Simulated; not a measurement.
# Charge state 0 of V_O (site 2) in Sc2Si2O7 (C2/m), part 2 of 2

Aim: the structure, spin and electronic states of V_O (site 2) in Sc2Si2O7 (C2/m) with charge 0. The model is a cell of 88 host atoms with 1 O taken out.

Plane-wave PAW DFT, PBEsol; relaxation and single points of a defect supercell.

So far. Step 2 (Geometry, PBEsol): Among the atoms that came to bonding distance: Si69–Si4 2.53 Å (from 3.23).

**3. Levels and charges at this geometry**

Level of this step: plane-wave PAW DFT, PBEsol; single point of a neutral defect supercell on the structure relaxed with PBEsol.

This run also reports how far each state near the gap is spread.

q0.point/input.yaml reads:

```yaml
crystal:
  checkpoint: "../q0.relax.run"
  host: checkpoint
basis:
  ecutwfc: 420
  xc_grid: 2
hamiltonian:
  xc: pbesol
kpoints:
  mp_grid: { grid: [1, 1, 1], shift: [0.25, 0.25, 0.25] }
scf:
  occupations: { method: fixed }
  max_iter: 80
output:
  forces: true
  eigenvalues: true
  charged_corrections:
    epsilon: [[3.73, 0.0, 0.05], [0.0, 3.63, 0.0], [0.05, 0.0, 3.43]]
    static_epsilon: [[12.14, 0.0, -0.56], [0.0, 10.01, 0.0], [-0.56, 0.0, 9.26]]
    defect_position: [0.5, 0.5, 0.25]
  eigenstates: { localisation: true }
  populations: true
  band_densities: [{ bands: [v1, v1] }, { bands: [c1, c1] }]
  write_density: true
  write_potential: true
  volumetric_format: npy
checkpoint:
  read: "../q0.relax.run"
  write: "../q0.point.run"
  compress: false
  write_wavefunctions: false
  write_every: 100000
```

Launch:

```sh
$ dft run input.yaml --threads 4 --pin off --max-ram 6594MiB --backend cpu --events-out ev --progress --plain --runs-dir out
```

Numbers of over 12 decimals in the logs are rounded to 6 here.

Output:

```text
[...]
crystal.checkpoint: the structure is that of <dir>, a `relax` run, at its step 8: its result, under pbesol at a charge of 0 e; 87 atoms read, 0 with a starting moment; crystal.structure_sha256 for this input is
[...]
Crystal: 87 atoms, lattice volume = 1007.894 Å³
Basis set: ecut = 420 eV, 19713 PW (Γ), exchange–correlation on 144×144×128 points (8 copies of the dense FFT grid, shifted against one another)
Bands: 372, of which v1, the nominal top of the filled ones, is band 285 counted from 1 (284 counted from 0)
Symmetry: 1 space group operations
[...]
k-points: 1
[...]
SCF iter   1: F=—  HF=-74711.912546 eV  |F-HF|=—  |Δ(HF+E_count)|=         —  Δρ=1.32e-6  dr2=1.23e-8  ethr=6.80e-12  ⟨swp⟩=3.0  Hψ=894  notcnv=0
[...]
SCF iter   2: F=-74711.912546 eV  HF=-74711.912546 eV  |F-HF|=3.49e-9  |Δ(HF+E_count)|=   3.89e-9  Δρ=7.24e-7  dr2=4.74e-9  ethr=2.15e-12  ⟨swp⟩=7.0  Hψ=1619  notcnv=0
SCF 1 converged in 2 iterations: F = -74711.912546 eV  dr2 = 4.74e-9
[...]
SCF converged after 2 iterations
Free energy (F): -74711.912546 eV
[...]
Internal energy: -74711.912546 eV  (E = F + TS)
E sigma→0 (E₀):  -74711.912546 eV
Fermi energy:    6.812317 eV
[...]
--- Forces (eV/Å), atoms counted from 1 ---
  atom   1  Sc     0.00023075    -0.00486870     0.00161138
  atom   2  Sc    -0.00167746     0.00418689     0.00075912
  [... 1 atom left out ...]
  atom   4  Si     0.00345437    -0.00221859     0.00773070
  atom   5  O     -0.00668651    -0.00258720     0.00266757
  [... 2 atoms left out ...]
  atom   8  O     -0.00725174     0.00434362     0.00378921
  [... 1 atom left out ...]
  atom  10  O     -0.00251534     0.00110563     0.00252177
  [... 17 atoms left out ...]
  atom  28  O      0.00019588    -0.00177444    -0.00282411
  [... 22 atoms left out ...]
  atom  51  O      0.00033206     0.00195815    -0.00422488
  [... 17 atoms left out ...]
  atom  69  Si    -0.00357764    -0.00255629    -0.00870581
  [... 2 atoms left out ...]
  atom  72  O      0.00693843    -0.00319116    -0.00267206
  atom  73  O      0.00809165     0.00473873    -0.00389865
  [... 2 atoms left out ...]
  atom  76  O      0.00336810     0.00128569    -0.00308652
  [... 11 atoms left out ...]
  max |Σ_I F_I| component: 1.13e-5 eV/Å
--- Band table (eV) ---
[...]
--- Löwdin populations: 87 sites ---
  site symbol       q [e]
     0     Sc      9.7147
     1     Sc      9.7148
  [... 1 atom left out ...]
     3     Si      2.7680
     4      O      6.7526
  [... 2 atoms left out ...]
     7      O      6.7526
  [... 1 atom left out ...]
     9      O      6.7408
  [... 17 atoms left out ...]
    27      O      6.7514
  [... 22 atoms left out ...]
    50      O      6.7514
  [... 17 atoms left out ...]
    68     Si      2.7680
  [... 2 atoms left out ...]
    71      O      6.7526
    72      O      6.7526
  [... 2 atoms left out ...]
    75      O      6.7409
  [... 11 atoms left out ...]
  spilling = 0.007927 (of n_electrons = 570.000000)
--- Band densities, each state counted as filled ---
  window                                       electrons  max residual (eV)  cut levels
  bands: [v1, v1]                               2.000000            8.8e-10           0
  bands: [c1, c1]                               2.000000             1.1e-5           0
```

Elapsed: 22 s, on 4 threads of Arm Neoverse V2, shared host; peak memory 2 GiB; 83 s of CPU time.

From eigenstates.tsv, first k-point; energies on the run's zero. The participation number counts the atoms that a state is spread over, of 87; bands count from 0.

```csv
spin,band,energy (eV),occupation,participation,largest share on,share
both,279,5.888,2.00,10.9,O86,0.15
both,280,5.892,2.00,28.9,O5,0.07
both,281,5.931,2.00,13.4,O55,0.12
both,282,5.952,2.00,10.8,O65,0.14
both,283,6.003,2.00,29.6,O65,0.06
both,284,6.812,2.00,9.3,Si4,0.18
both,285,10.631,0.00,24.2,Sc67,0.07
both,286,10.746,0.00,12.2,Sc12,0.14
both,287,10.821,0.00,15.4,Sc1,0.12
both,288,10.852,0.00,19.6,Sc23,0.09
both,289,10.948,0.00,18.4,Sc13,0.10
```

Under PBEsol at one point at (¼, ¼, ¼), the highest filled state is spread over 9 of 87 atoms, and the lowest empty one, 3.82 eV above it, is spread over 24 of 87 atoms.

Löwdin populations of the atoms near the centre, and their excess over far atoms of the same element, which can also hold differences between inequivalent host sites (the log counts sites from 0):

```csv
atom,distance from the centre (Å),electrons,excess
Si4,1.26,2.768,0.410
Si69,1.27,2.768,0.410
O10,2.36,6.741,-0.020
O76,2.37,6.741,-0.020
O73,2.45,6.753,-0.008
O8,2.45,6.753,-0.008
O72,2.46,6.753,-0.008
O5,2.46,6.753,-0.008
```

Smooth density of the highest filled band in the ab plane at fractional z = 0.250, through the centre, with atoms of Si and O within 0.45 Å of it.

Values in Å⁻³, 13 rows by 16 columns, each cell a mean:
```
0.00 0.00 0.00 0.00 0.00 0.00 0.00 0.00 0.00 0.00 0.00 0.00 0.00 0.00 0.00 0.01
0.00 0.00 0.00 0.00 0.00 0.00 0.00 0.00 0.00 0.00 0.00 0.00 0.00 0.00 0.00 0.00
0.00 0.00 0.00 0.00 0.00 0.00 0.00 0.00 0.00 0.00 0.00 0.00 0.00 0.00 0.00 0.00
0.00 0.00 0.00 0.00 0.00 0.00 0.00 0.00 0.00 0.00 0.00 0.00 0.00 0.00 0.00 0.00
0.00 0.00 0.00 0.00 0.00 0.00 0.00 0.00 0.01 0.00 0.00 0.00 0.00 0.00 0.00 0.00
0.00 0.00 0.00 0.00 0.00 0.00 0.01 0.07 0.15 0.06 0.00 0.00 0.00 0.00 0.00 0.00
0.00 0.00 0.00 0.00 0.00 0.00 0.05 0.21 0.22 0.08 0.01 0.00 0.00 0.00 0.00 0.00
0.00 0.00 0.00 0.00 0.00 0.00 0.02 0.09 0.06 0.01 0.00 0.00 0.00 0.00 0.00 0.00
0.00 0.00 0.00 0.00 0.00 0.00 0.00 0.00 0.00 0.00 0.00 0.00 0.00 0.00 0.00 0.00
0.00 0.00 0.00 0.00 0.00 0.00 0.00 0.00 0.00 0.00 0.00 0.00 0.00 0.00 0.00 0.00
0.00 0.00 0.00 0.00 0.00 0.00 0.00 0.00 0.00 0.00 0.00 0.00 0.00 0.00 0.00 0.00
0.00 0.00 0.00 0.00 0.00 0.00 0.00 0.00 0.00 0.00 0.00 0.00 0.00 0.00 0.00 0.00
0.01 0.00 0.00 0.00 0.00 0.00 0.00 0.00 0.00 0.00 0.00 0.00 0.00 0.00 0.00 0.00
```
Columns run along a (10.7 Å), rows up along b (10.7 Å). Atoms in or near the plane, at fractional coordinates: Si at (0.11, 0.11), Si at (0.41, 0.41), O at (0.00, 0.00), Si at (0.11, 0.61), Si at (0.39, 0.89), O at (0.00, 0.50), Si at (0.62, 0.11), Si at (0.89, 0.39), O at (0.50, 0.00), Si at (0.59, 0.59), Si at (0.89, 0.89).

Smooth density of the lowest empty band in the ab plane at fractional z = 0.250, through the centre, with atoms of Si and O within 0.45 Å of it.

Values in units of 1e-3 Å⁻³, 13 rows by 16 columns, each cell a mean:
```
0.1 0.2 0.4 0.5 0.2 0.1 0.0 0.3 0.1 0.2 0.5 0.6 0.2 0.1 0.0 0.2
0.2 0.7 1.3 0.8 0.3 1.1 0.5 0.1 0.2 0.8 1.5 1.1 0.5 2.0 0.6 0.0
0.2 0.8 0.7 0.2 0.6 1.3 0.5 0.1 0.2 0.8 0.9 0.2 1.4 2.8 0.6 0.1
0.1 0.3 0.6 0.7 0.2 0.1 0.3 0.1 0.1 0.2 0.3 0.2 0.2 0.5 1.0 0.4
0.0 0.3 1.5 0.9 0.2 0.5 0.4 0.2 1.0 1.8 1.9 0.4 0.4 1.4 1.3 0.4
0.3 0.1 0.3 0.2 0.2 0.3 0.2 0.1 1.1 1.8 1.7 0.3 0.4 0.8 0.5 0.1
0.4 0.1 0.2 0.1 0.0 0.5 1.1 0.6 0.2 0.6 0.5 0.1 0.0 0.1 0.1 0.3
0.1 0.5 1.0 0.7 0.2 1.4 1.9 1.7 0.4 0.1 0.3 0.3 0.2 0.6 0.2 0.1
0.2 1.1 1.5 0.6 0.2 1.3 1.6 1.0 0.3 0.3 0.5 0.2 0.5 1.8 0.6 0.1
0.2 0.7 0.5 0.5 0.2 0.2 0.2 0.1 0.0 0.2 0.2 0.2 0.4 0.4 0.4 0.2
0.0 0.3 2.7 2.4 0.3 1.0 1.1 0.4 0.1 0.4 1.5 1.1 0.2 0.8 1.1 0.4
0.0 0.2 1.0 0.5 0.8 1.4 0.9 0.3 0.0 0.2 0.7 0.4 0.6 1.1 0.8 0.2
0.3 0.0 0.0 0.1 0.3 0.3 0.2 0.2 0.5 0.1 0.1 0.1 0.2 0.3 0.2 0.1
```
Columns run along a (10.7 Å), rows up along b (10.7 Å). Atoms in or near the plane, at fractional coordinates: Si at (0.11, 0.11), Si at (0.41, 0.41), O at (0.00, 0.00), Si at (0.11, 0.61), Si at (0.39, 0.89), O at (0.00, 0.50), Si at (0.62, 0.11), Si at (0.89, 0.39), O at (0.50, 0.00), Si at (0.59, 0.59), Si at (0.89, 0.89).

Valence density in the ab plane at fractional z = 0.250, through the centre, with atoms of Si and O within 0.45 Å of it. It is the smooth field of the valence electrons, not physical close to the nuclei.

Values in e/Å³, 13 rows by 16 columns, each cell a mean:
```
2.3 0.3 0.0 0.1 0.1 0.2 0.5 2.4 2.3 0.3 0.0 0.1 0.1 0.2 0.5 2.4
0.1 0.0 0.0 0.1 0.2 0.4 0.3 0.3 0.1 0.0 0.0 0.1 0.2 0.4 0.3 0.3
0.1 0.0 0.1 0.1 0.3 0.4 0.2 0.1 0.0 0.0 0.0 0.1 0.3 0.5 0.3 0.1
0.1 0.2 0.3 0.3 0.1 0.1 0.1 0.1 0.1 0.1 0.2 0.1 0.1 0.1 0.1 0.1
0.2 0.3 0.4 0.3 0.1 0.0 0.0 0.1 0.2 0.3 0.4 0.2 0.1 0.0 0.0 0.0
1.8 0.7 0.2 0.2 0.1 0.0 0.1 0.2 0.4 0.3 0.3 0.2 0.1 0.0 0.1 0.7
4.7 0.6 0.1 0.1 0.1 0.1 0.2 0.4 0.4 0.2 0.1 0.1 0.1 0.1 0.4 3.4
0.5 0.1 0.0 0.0 0.1 0.3 0.2 0.3 0.2 0.1 0.0 0.0 0.1 0.3 0.4 0.9
0.1 0.0 0.0 0.0 0.2 0.4 0.3 0.2 0.1 0.0 0.0 0.1 0.3 0.5 0.3 0.2
0.1 0.1 0.1 0.1 0.1 0.1 0.1 0.1 0.1 0.1 0.1 0.1 0.2 0.2 0.1 0.1
0.1 0.2 0.5 0.4 0.1 0.0 0.0 0.0 0.1 0.2 0.4 0.4 0.1 0.0 0.0 0.0
0.4 0.4 0.3 0.2 0.1 0.0 0.0 0.1 0.4 0.4 0.3 0.2 0.1 0.0 0.0 0.1
4.2 0.9 0.2 0.1 0.1 0.0 0.2 2.3 4.2 0.9 0.2 0.1 0.1 0.0 0.2 2.3
```
Columns run along a (10.7 Å), rows up along b (10.7 Å). Atoms in or near the plane, at fractional coordinates: Si at (0.11, 0.11), Si at (0.41, 0.41), O at (0.00, 0.00), Si at (0.11, 0.61), Si at (0.39, 0.89), O at (0.00, 0.50), Si at (0.62, 0.11), Si at (0.89, 0.39), O at (0.50, 0.00), Si at (0.59, 0.59), Si at (0.89, 0.89).

**4. One more run at this charge**

The same structure is run with another model, to see what that does to the forces and levels; the change is named below.

q0.try0/input.yaml reads:

```yaml
crystal:
  lattice:
    - [6.47940647, -8.4892219, -0.00147621]
    - [6.47940647, 8.4892219, -0.00147621]
    - [-2.05694992, 0.0, 9.16228642]
  atoms:
    - { symbol: Sc, position: [0.15820197, 0.34715917, 0.00165484] }
    - { symbol: Sc, position: [0.34770153, 0.15770334, 0.00170047] }
[... 1 atom line left out ...]
    - { symbol: Si, position: [0.41269601, 0.41216203, 0.28850463] }
    - { symbol: O, position: [0.47404454, 0.31799548, 0.38888898] }
[... 2 atom lines left out ...]
    - { symbol: O, position: [0.3185138, 0.47351092, 0.38884324] }
[... 1 atom line left out ...]
    - { symbol: O, position: [0.31855943, 0.31801985, 0.13685094] }
[... 16 atom lines left out ...]
    - { symbol: O, position: [0.46044274, 0.80413819, 0.3957639] }
    - { symbol: O, position: [0.19673741, 0.54039012, 0.10559148] }
[... 22 atom lines left out ...]
    - { symbol: O, position: [0.54093208, 0.19627444, 0.10563494] }
    - { symbol: O, position: [0.80461376, 0.45989488, 0.3957342] }
[... 16 atom lines left out ...]
    - { symbol: Si, position: [0.58863549, 0.58810456, 0.21284602] }
[... 2 atom lines left out ...]
    - { symbol: O, position: [0.68282624, 0.52678545, 0.11246184] }
    - { symbol: O, position: [0.52730338, 0.68229977, 0.11250633] }
[... 2 atom lines left out ...]
    - { symbol: O, position: [0.68275954, 0.68221341, 0.36451757] }
[... 10 atom lines left out ...]
    - { symbol: O, position: [0.69762129, 0.69711355, 0.86487847] }
  host:
    repeats: [2, 2, 2]
    atoms:
      - { symbol: Sc, position: [0.30955155, 0.69044845, 0.0] }
      - { symbol: Sc, position: [0.69044845, 0.30955155, 0.0] }
      # ... 9 more atoms of the perfect host
basis:
  ecutwfc: 420
  xc_grid: 2
hamiltonian:
  xc: lda
kpoints:
  mp_grid: { grid: [1, 1, 1], shift: [0.25, 0.25, 0.25] }
scf:
  occupations: { method: fixed }
  initial_density: { chi_scale: 0.1 }
  max_iter: 80
output:
  forces: true
  eigenvalues: true
  charged_corrections:
    epsilon: [[3.73, 0.0, 0.05], [0.0, 3.63, 0.0], [0.05, 0.0, 3.43]]
    static_epsilon: [[12.14, 0.0, -0.56], [0.0, 10.01, 0.0], [-0.56, 0.0, 9.26]]
    defect_position: [0.5, 0.5, 0.25]
```

Output:

```text
[...]
Crystal: 87 atoms, lattice volume = 1007.894 Å³
Basis set: ecut = 420 eV, 19713 PW (Γ), exchange–correlation on 144×144×128 points (8 copies of the dense FFT grid, shifted against one another)
Bands: 372, of which v1, the nominal top of the filled ones, is band 285 counted from 1 (284 counted from 0)
Symmetry: 1 space group operations
[...]
k-points: 1
[...]
SCF iter   1: F=—  HF=-73877.650755 eV  |F-HF|=—  |Δ(HF+E_count)|=         —  Δρ=8.02e-2  dr2=9.49e1  ethr=3.10e-3  ⟨swp⟩=4.0  Hψ=1259  notcnv=0  defer=81
[...]
SCF iter   3: F=—  HF=-73847.290861 eV  |F-HF|=—  |Δ(HF+E_count)|=    5.67e0  Δρ=1.45e-2  dr2=2.91e0  ethr=3.10e-3  ⟨swp⟩=4.0  Hψ=466  notcnv=0  defer=41
automatic band count: iteration 3 solves 330 bands in place of 372: the levels show a gap, and the empty bands left out lie too high to hold charge; the band table lists the bands solved (type scf.n_extra_bands for more)
SCF iter   4: F=—  HF=-73846.647151 eV  |F-HF|=—  |Δ(HF+E_count)|=   6.44e-1  Δρ=6.18e-3  dr2=3.84e-1  ethr=5.11e-4  ⟨swp⟩=2.0  Hψ=550  notcnv=0  defer=41
[...]
SCF iter  12: F=-73846.568937 eV  HF=-73846.568937 eV  |F-HF|=2.62e-8  |Δ(HF+E_count)|=   4.99e-8  Δρ=2.19e-6  dr2=4.42e-8  ethr=1.75e-11  ⟨swp⟩=13.0  Hψ=1616  notcnv=0
SCF 1 converged in 12 iterations: F = -73846.568937 eV  dr2 = 4.42e-8
[...]
SCF converged after 12 iterations
Free energy (F): -73846.568937 eV
[...]
Internal energy: -73846.568937 eV  (E = F + TS)
E sigma→0 (E₀):  -73846.568937 eV
Fermi energy:    6.576177 eV
[...]
--- Forces (eV/Å), atoms counted from 1 ---
  atom   1  Sc     0.00363703    -0.07342353    -0.00650979
  atom   2  Sc     0.00213325     0.07276654    -0.00755285
  [... 1 atom left out ...]
  atom   4  Si    -0.24674708    -0.00211350     0.05221632
  atom   5  O      0.05265832     0.09973655    -0.01414725
  [... 2 atoms left out ...]
  atom   8  O      0.05218449    -0.09808585    -0.01297561
  [... 1 atom left out ...]
  atom  10  O      0.03543922     0.00099548     0.06695717
  [... 17 atoms left out ...]
  atom  28  O     -0.01424341     0.12826624     0.02443319
  [... 22 atoms left out ...]
  atom  51  O     -0.01423519    -0.12812754     0.02296200
  [... 17 atoms left out ...]
  atom  69  Si     0.24662453    -0.00244913    -0.05306726
  [... 2 atoms left out ...]
  atom  72  O     -0.05240791     0.09915069     0.01410037
  atom  73  O     -0.05133701    -0.09770708     0.01283219
  [... 2 atoms left out ...]
  atom  76  O     -0.03451402     0.00118104    -0.06759342
  [... 11 atoms left out ...]
  max |Σ_I F_I| component: 8.94e-7 eV/Å
--- Band table (eV) ---
[...]
```

It took 32 s on 4 threads; peak memory 2 GiB; 2 min of CPU time.

Reading the cycles: dr2 is the Hartree energy of the density residual (eV), the measure of convergence; HF is the Harris–Foulkes estimate of the energy, which meets the free energy F at convergence.

The change under test: hamiltonian.xc = "lda" (was "pbesol") and scf.initial_density.chi_scale = 0.1. Keys that steer the run, such as step limits, occupations and the start, can differ too, as the input shows.

With another functional, other potentials or another cell content the total energies don't compare. The largest force component is 0.247 eV/Å, against 0.009 at the end of the first run.

From the caveats of place-levels on the PBEsol run of this state at one point at (¼, ¼, ¼), each cut to its opening words:

- charge 0: its displacements don't fall off away from the defect: farther atoms stand 0.018 Å off the host's places

**5. Outcome**

```yaml
charge: 0
total_moment: none, the run has no spin polarisation
energy_gained_in_the_first_finished_relaxation_of_this_state_as_set_up: 8.03 eV, from the randomly displaced start
largest_displacement_from_the_ideal_sites: 0.35 Å
atoms_nearest_to_the_centre: Si 1.26, Si 1.27, O 2.36, O 2.37, O 2.45, O 2.45, O 2.46, O 2.46 Å
highest_filled_state_at_the_first_k_point: spread over 9 of 87 atoms
lowest_empty_state_at_the_first_k_point: 3.82 eV above it, spread over 24 of 87 atoms
```

At charge 0 the cell relaxes by 8.03 eV from its start (a figure that depends in part on that start) in its first finished relaxation; after the last one (PBEsol) atoms stand up to 0.35 Å from the ideal sites; at the first k-point the highest filled state is spread over 9 of 87 atoms and the lowest empty one lies 3.82 eV above it. place-levels (PBEsol) holds charge 0 at 0 μB, and puts (+1/0) at 1.11 eV (no change of the lowest state) and (0/−1) at 4.43 eV (with band filling) above the valence top, with a gap of 4.43 eV. The energy fell by 8.034 eV from the randomly displaced start; against the sites as typed, Si4 ends farthest off, by 0.35 Å, once the mean shift is taken out. Limits: one k-point off the zone centre stands for the whole zone; PBEsol makes the gap too small and tends to spread out bound carriers.

[Logs are printed without paths, hosts, clocks, repeated set-up lines and the standing remarks that a program may print on its own settings, such as how far it seeks lower states.]

[Hosts, paths, dates, database ids (printed as entryN), source tags and the programs' standing remarks are cut or masked in the printed files.]

[A defect's name tells the site on which it was built; relaxed atoms can leave that site.]

[For some hosts the program warned that the k-mesh of the response run may be too coarse for force constants and the static dielectric constant; such warnings are not shown here.]
